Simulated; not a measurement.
# WS2: band edges, effective masses and transport

Wanted: the gap, valleys, effective masses and constant-relaxation-time transport of WS2.

Main program and level: unnamed code; DFT PBEsol, scalar-relativistic, plane waves, PAW; PAW set soft_1.

Most raw output is cut from this account.

## Step 1: The structure

Symmetry: P-6m2, No. 187, hexagonal system. The conventional cell has a = 3.184 Å, b = 3.184 Å, c = 16.951 Å, α = 90.00°, β = 90.00°, γ = 120.00°. W has 6 S at 2.41 Å nearest. S has 3 W at 2.41 Å nearest. Farther neighbours and most contacts between anions are not listed.

## Step 2: A first look on a coarse mesh

A coarse mesh with broad smearing shows cheaply whether there is a gap and how far the cell is from rest. The later settings follow from it.

Input file input.yaml:

```yaml
crystal:
  lattice:
    - [3.183516, 0.0, 0.0]
    - [-1.591758, 2.757006, 0.0]
    - [0.0, 0.0, 16.950578]
  atoms:
    - { symbol: W, position: [0.0, 0.0, 0.0] }
    - { symbol: S, position: [0.333333, 0.666667, 0.907999] }
    - { symbol: S, position: [0.333333, 0.666667, 0.092001] }
kpoints:
  mp_grid: { grid: [6, 6, 1] }
hamiltonian:
  xc: pbesol
  pseudopotentials: { kind: paw, paw: { folder: soft_1 }, xc_functional: pbe }
scf:
  occupations: { method: gaussian, width: 0.1 }
output:
  forces: true
  stress: true
  eigenvalues: true
```

The run is started by

```
dft run input.yaml --threads 4 --pin off --max-ram 10240MiB --backend cpu --events-out ev --progress --plain --runs-dir out
```

It took 0.77 s on 4 threads of Arm Neoverse V1, shared host; peak memory 0.36 GiB.

A gap read on the k-mesh alone can miss the band edges.

This step gave:

| Property | Result |
| --- | --- |
| free energy | -12030.0524 eV |
| pressure | -1.067 GPa |
| energy per atom | -4010.0175 eV |
| volume per atom | 49.59 Å³/atom |
| VBM k | 0, 0, 0 |
| CBM k | 0.3333, 0.3333, 0 |
| gap on the ground-state mesh | 1.775 eV |
| direct gap on the ground-state mesh | 1.783 eV |

Force by atom:

| atom | x (eV/Å) | y (eV/Å) | z (eV/Å) | size |
| --- | --- | --- | --- | --- |
| W1 | 0.000 | 0.000 | 0.000 | 0.000 |
| S2 | 0.000 | 0.000 | 0.119 | 0.119 |
| S3 | 0.000 | 0.000 | -0.119 | 0.119 |

The cell starts stretched (-1.1 GPa), and the mesh shows a gap of 1.78 eV.

## Step 3: Relaxing the structure

Band edges move by tens of meV for each per cent of volume, so cell and ions are relaxed before anything is read from the bands.

input.yaml, the sections that differ from step 2:

```yaml
kpoints:
  mp_grid: { grid: [12, 12, 2] }
scf:
  occupations: { method: gaussian, width: 0.02 }
output:
  forces: true
  stress: true
  eigenvalues: true
  write_density: true
  write_potential: true
  elf: true
  volumetric_format: npy
relax:
  adjacent_minimum: "off"
  f_tol: 0.005
  max_steps: 80
  cell: { stress_tol: 0.05 }
# crystal, hamiltonian: as in step 2
```

Wall time 13 s (4 threads); peak memory 0.46 GiB.

The steps of the relaxation:

```csv
step,energy less that of the first step (eV),largest force component (eV/Å),pressure (GPa),volume (Å³)
1,0.0000,0.1242,-1.07,148.77
2,-0.0054,0.1480,0.41,142.61
3,-0.0150,0.0150,-0.05,145.41
4,-0.0151,0.0021,-0.01,145.32
5*,-0.0147,0.0019,-0.01,145.32
```

Relaxation steps marked * repeat the geometry before them on a plane-wave basis chosen anew for their cell, so energy and pressure can jump there.

Forces are held to the 12 operations that the run works with; a distortion that breaks them can't arise in this run.

```
conventional cell, symmetrised  before  after  change
                         a (Å)   3.184  3.146  -1.2 %
                         b (Å)   3.184  3.146  -1.2 %
```

The relaxed structure:

```xyz
3
Lattice="3.1460 0.0000 0.0000 -1.5730 2.7245 0.0000 0.0000 0.0000 16.9543" Properties=species:S:1:pos:R:3
W     0.0000    0.0000    0.0000
S     0.0000    1.8163   15.3874
S     0.0000    1.8163    1.5669
```

Numbers from this step:

```yaml
free_energy: -12030.0700 eV
pressure: -0.007013 GPa
energy_per_atom: -4010.0233 eV
volume_per_atom: 48.44 Å³/atom
vbm_k: 0.3333, 0.3333, -0.5
gap_on_the_ground_state_mesh: 1.937 eV
direct_gap_on_the_ground_state_mesh: 1.937 eV
```

Electrostatic potential energy in the ca plane at fractional y = 0.667, with atoms of S within 0.2 Å of it. With pseudopotentials it is smooth inside the atoms' cores, unlike the true potential.

Ten even steps from '0' (-38 eV) to '9' (6 eV), each cell a mean:
```
46789999999999999999999999999999999999999874
45789999999999999999999999999999999999999874
67877899999999999999999999999999999999887876
88621489999999999999999999999999999999621478
87300059999999999999999999999999999998200068
87200059999999999999999999999999999998200068
88510379999999999999999999999999999998510378
67777899999999999999999999999999999999877776
```
Columns run along c (17.0 Å; values clipped at the 3rd and 97th percentile), rows up along a (3.1 Å). Atoms in or near the plane, at fractional coordinates: S at (0.91, 0.33), S at (0.09, 0.33).

ELF in the ca plane at fractional y = 0.667, with atoms of S within 0.2 Å of it. It is the smooth field of the valence electrons, not physical close to the nuclei.

Ten even steps from '0' (0.00) to '9' (0.94), each cell a mean:
```
32233210000000000000000000000000000001233213
32122110000000000000000000000000000000122213
22577764200000000000000000000000000135677632
24887998631000000000000000000000001479987863
25721799852000000000000000000000013699941573
25720799852000000000000000000000013699930473
24876898631000000000000000000000002589976863
22578775210000000000000000000000000146788742
```
Columns run along c (17.0 Å), rows up along a (3.1 Å). Atoms in or near the plane, at fractional coordinates: S at (0.91, 0.33), S at (0.09, 0.33).

Valence density in the ca plane at fractional y = 0.667, with atoms of S within 0.2 Å of it. It is the smooth field of the valence electrons, not physical close to the nuclei.

Ten even steps from '0' (0.0 e/Å³) to '9' (1.1 e/Å³), each cell a mean:
```
84221100000000000000000000000000000000012236
84221100000000000000000000000000000000012236
44444310000000000000000000000000000000234444
24799731000000000000000000000000000002589853
24885962000000000000000000000000000013985963
24974972000000000000000000000000000014974963
24799841000000000000000000000000000002699953
44455310000000000000000000000000000001245544
```
Columns run along c (17.0 Å), rows up along a (3.1 Å). Atoms in or near the plane, at fractional coordinates: S at (0.91, 0.33), S at (0.09, 0.33).

## Step 4: Tighter thresholds

The runs that follow take small differences, which need a base closer to rest than an ordinary relaxation gives.

input.yaml, the sections that differ from step 3:

```yaml
crystal:
  lattice:
    - [3.1459784793, 0.0, 0.0]
    - [-1.5729892396, 2.7244972828, 0.0]
    - [0.0, 0.0, 16.9543077619]
  atoms:
    - { symbol: W, position: [0.0, 0.0, 0.0] }
    - { symbol: S, position: [0.3333333333, 0.6666666667, 0.9075801297] }
    - { symbol: S, position: [0.3333333333, 0.6666666667, 0.0924198703] }
scf:
  occupations: { method: fixed }
output:
  forces: true
  stress: true
  eigenvalues: true
relax:
  adjacent_minimum: "off"
  f_tol: 0.001
  max_steps: 60
  cell: { stress_tol: 0.01 }
# kpoints, hamiltonian: as in step 3
```

The job ended after 7.6 s (4 threads; peak memory 0.45 GiB; 29 s of CPU time).

Little changed from the start: no atom moved by 0.005 Å and no cell edge by 0.1 %.

This step gave:

```yaml
pressure: 0.002318 GPa
volume_per_atom: 48.43 Å³/atom
```

## Step 5: Bands over the whole zone

Transport needs the bands over the whole zone. They are solved at fixed density on 18×18×4 points, with empty bands.

Input file input.yaml:

```yaml
crystal:
  lattice:
    - [3.1457748409, 0.0, 0.0]
    - [-1.5728874204, 2.7243209268, 0.0]
    - [0.0, 0.0, 16.9544372557]
  atoms:
    - { symbol: W, position: [0.0, 0.0, 0.0] }
    - { symbol: S, position: [0.3333333333, 0.6666666667, 0.9075830683] }
    - { symbol: S, position: [0.3333333333, 0.6666666667, 0.0924169317] }
kpoints:
  mp_grid: { grid: [12, 12, 2] }
  band_path:
    path:
      - [[0.0, 0.0, 0.0], [0.5, 0.0, 0.0], [0.33333333, 0.33333333, 0.0], [0.0, 0.0, 0.0], [0.0, 0.0, 0.5], [0.5, 0.0, 0.5], [0.33333333, 0.33333333, 0.5], [0.0, 0.0, 0.5]]
      - [[0.5, 0.0, 0.5], [0.5, 0.0, 0.0]]
      - [[0.33333333, 0.33333333, 0.5], [0.33333333, 0.33333333, 0.0]]
    npoints: 8
hamiltonian:
  xc: pbesol
  pseudopotentials: { kind: paw, paw: { folder: soft_1 }, xc_functional: pbe }
scf:
  occupations: { method: gaussian, width: 0.01 }
  n_extra_bands: 9
output:
  eigenvalues: true
  boltztrap: { nscf_kmesh: [18, 18, 4] }
checkpoint:
  read: start.run
  write: ck
  compress: false
  write_wavefunctions: false
  write_every: 100000
```

The job ended after 13 s (4 threads; peak memory 0.5 GiB).

The electronic bands at the labelled points (eV, zero at the Fermi level of the run; v1 is the highest filled band, c1 the lowest empty one):

| point | v4 | v3 | v2 | v1 | c1 | c2 | c3 | c4 |
| --- | --- | --- | --- | --- | --- | --- | --- | --- |
| Γ | -3.15 | -2.54 | -2.54 | -1.09 | 2.02 | 2.02 | 2.20 | 2.20 |
| halfway | -3.65 | -2.93 | -2.63 | -1.89 | 1.35 | 1.67 | 2.27 | 3.28 |
| M | -4.41 | -3.14 | -2.15 | -1.92 | 2.04 | 2.46 | 3.10 | 3.89 |
| halfway | -4.46 | -3.77 | -3.14 | -1.41 | 1.70 | 2.75 | 2.88 | 3.93 |
| K | -4.87 | -4.28 | -3.37 | -0.97 | 0.97 | 2.34 | 3.20 | 4.80 |
| halfway | -4.48 | -3.23 | -2.31 | -1.85 | 1.05 | 1.92 | 2.08 | 3.73 |
| Γ | -3.15 | -2.54 | -2.54 | -1.09 | 2.02 | 2.02 | 2.20 | 2.20 |
| halfway | -3.15 | -2.54 | -2.54 | -1.09 | 2.02 | 2.02 | 2.20 | 2.20 |
| A | -3.15 | -2.54 | -2.54 | -1.09 | 2.02 | 2.02 | 2.20 | 2.20 |
| halfway | -3.65 | -2.93 | -2.63 | -1.89 | 1.35 | 1.67 | 2.27 | 3.28 |
| L | -4.41 | -3.14 | -2.15 | -1.92 | 2.04 | 2.46 | 3.10 | 3.89 |
| halfway | -4.46 | -3.77 | -3.14 | -1.41 | 1.70 | 2.75 | 2.88 | 3.93 |
| H | -4.87 | -4.28 | -3.37 | -0.97 | 0.97 | 2.34 | 3.20 | 4.80 |
| halfway | -4.48 | -3.23 | -2.31 | -1.85 | 1.05 | 1.92 | 2.08 | 3.73 |
| A | -3.15 | -2.54 | -2.54 | -1.09 | 2.02 | 2.02 | 2.20 | 2.20 |
| jump to L | -4.41 | -3.14 | -2.15 | -1.92 | 2.04 | 2.46 | 3.10 | 3.89 |
| halfway | -4.41 | -3.14 | -2.15 | -1.92 | 2.04 | 2.46 | 3.10 | 3.89 |
| M | -4.41 | -3.14 | -2.15 | -1.92 | 2.04 | 2.46 | 3.10 | 3.89 |
| jump to H | -4.87 | -4.28 | -3.37 | -0.97 | 0.97 | 2.34 | 3.20 | 4.80 |
| halfway | -4.87 | -4.28 | -3.37 | -0.97 | 0.97 | 2.34 | 3.20 | 4.80 |
| K | -4.87 | -4.28 | -3.37 | -0.97 | 0.97 | 2.34 | 3.20 | 4.80 |

On this path the gap is direct, 1.94 eV, with the valence top at K and the conduction bottom at K.

## Step 6: Search between mesh points

An extremum need not lie on a mesh point. Small steps around each candidate give slope and curvature, and a Newton step moves towards the true extremum.

input.yaml, the sections that differ from step 5:

```yaml
kpoints:
  mp_grid: { grid: [12, 12, 2] }
output:
  eigenvalues: true
  eigenstates:
    kpoints:
      - [0.166666667, 0.166666667, 0.0]
      - [0.189859525, 0.155070238, 0.0]
      - [0.166666667, 0.186752271, 0.0]
      - [0.166666667, 0.166666667, 0.125]
      - [0.183066494, 0.17266942, 0.0]
      - [0.183066494, 0.144264086, 0.0]
      - [0.183066494, 0.158466753, 0.088388348]
      - [0.183066494, 0.158466753, -0.088388348]
      - [0.166666667, 0.180869334, 0.088388348]
      - [0.166666667, 0.180869334, -0.088388348]
      - [0.143473809, 0.178263096, 0.0]
      - [0.166666667, 0.146581062, 0.0]
      - [0.166666667, 0.166666667, -0.125]
      - [0.15026684, 0.160663913, 0.0]
      - [0.15026684, 0.189069247, 0.0]
      - [0.15026684, 0.17486658, -0.088388348]
      - [0.15026684, 0.17486658, 0.088388348]
      - [0.166666667, 0.152464, -0.088388348]
      - [0.166666667, 0.152464, 0.088388348]
# crystal, hamiltonian, scf, checkpoint: as in step 5
```

Wall time 4.3 s (4 threads); peak memory 0.43 GiB.

## Step 7: Effective masses

Central differences along 13 directions give the curvature at each extremum. Two step lengths are used, which the caption names.

input.yaml, the sections that differ from step 6:

```yaml
output:
  eigenvalues: true
  eigenstates:
    kpoints:
      - [0.333333333, 0.333333333, 0.0]
      - [0.337338658, 0.331330671, 0.0]
      - [0.333333333, 0.336802046, 0.0]
      - [0.333333333, 0.333333333, 0.02158706]
      - [0.336165526, 0.334369988, 0.0]
      - [0.336165526, 0.329464487, 0.0]
      - [0.336165526, 0.331917237, 0.015264356]
      - [0.336165526, 0.331917237, -0.015264356]
      [... 257 more points cut here ...]
# crystal, kpoints, hamiltonian, scf, checkpoint: as in step 6
```

Elapsed: 23 s, on 4 threads; peak memory 0.71 GiB; 93 s of CPU time.

This step gave:

```
gap                             : 1.937 eV
least direct gap at the extrema : 1.937 eV
```

Principal masses from central differences at 0.008 and 0.03 1/Å; none where several bands meet, where no mass tensor could be fitted or where the gap at the point is too small for a parabola; further search points (duplicates, points on the flank of a listed extremum, points without a mass tensor) are left out. Band extrema:

```csv
band,point,k1,k2,k3,valleys in the zone,degeneracy,E - E_VBM (eV),direct gap there (eV),m1 (m_e),m2 (m_e),m3 (m_e),DOS mass of one valley (m_e),conductivity mass (m_e),non-parabolicity (1/eV)
conduction,K,0.3333,0.3333,0,2,1,1.937,1.937,-,-,-,-,-,-
conduction,H,0.3333,0.3333,-0.5,2,1,1.937,1.937,-,-,-,-,-,-
valence,H,0.3333,0.3333,-0.5,2,1,0,1.937,-,-,-,-,-,-
valence,A,0,0,-0.5,1,1,-0.1256,3.116,-,-,-,-,-,-
```

Cartesian directions of the cell. Directional masses, by row:

| band | point | branch from the edge | offset from the edge (eV) | m along 100 (m_e) | m along 010 (m_e) | m along 001 (m_e) | m along 110 (m_e) | m along 101 (m_e) | m along 011 (m_e) | m along 111 (m_e) |
| --- | --- | --- | --- | --- | --- | --- | --- | --- | --- | --- |
| conduction | K | 1 | 0 | 0.298 | 0.298 | - | 0.298 | 0.593 | 0.594 | 0.446 |
| conduction | H | 1 | 0 | 0.298 | 0.298 | - | 0.299 | 0.597 | 0.597 | 0.448 |
| valence | H | 1 | 0 | 0.401 | 0.401 | - | 0.401 | 0.808 | 0.808 | 0.602 |
| valence | A | 1 | 0 | 3.58 | 3.59 | - | 3.59 | 7.07 | 7.1 | 5.34 |

The band alignment (eV, zero at the valence-band maximum):

```csv
,energy (eV)
conduction K,1.94
conduction H,1.94
conduction Γ-K 0.50,2.02
valence H,0.00
valence A,-0.13
```

The refined gap is 1.937 eV, within a few meV of the value on the ground-state mesh. Spin–orbit coupling is left out, and with these heavy atoms it can move the edges and change the masses.

(Continued in part 2 of 2.)

[Launcher and loader lines and one remark on files are left out of these logs.]

[Logs are printed without paths, hosts, clocks, repeated set-up lines and the standing remarks that a program may print on its own settings, such as how far it seeks lower states.]

[Hosts, paths, dates, database ids (printed as entryN), source tags and the programs' standing remarks are cut or masked in the printed files.]
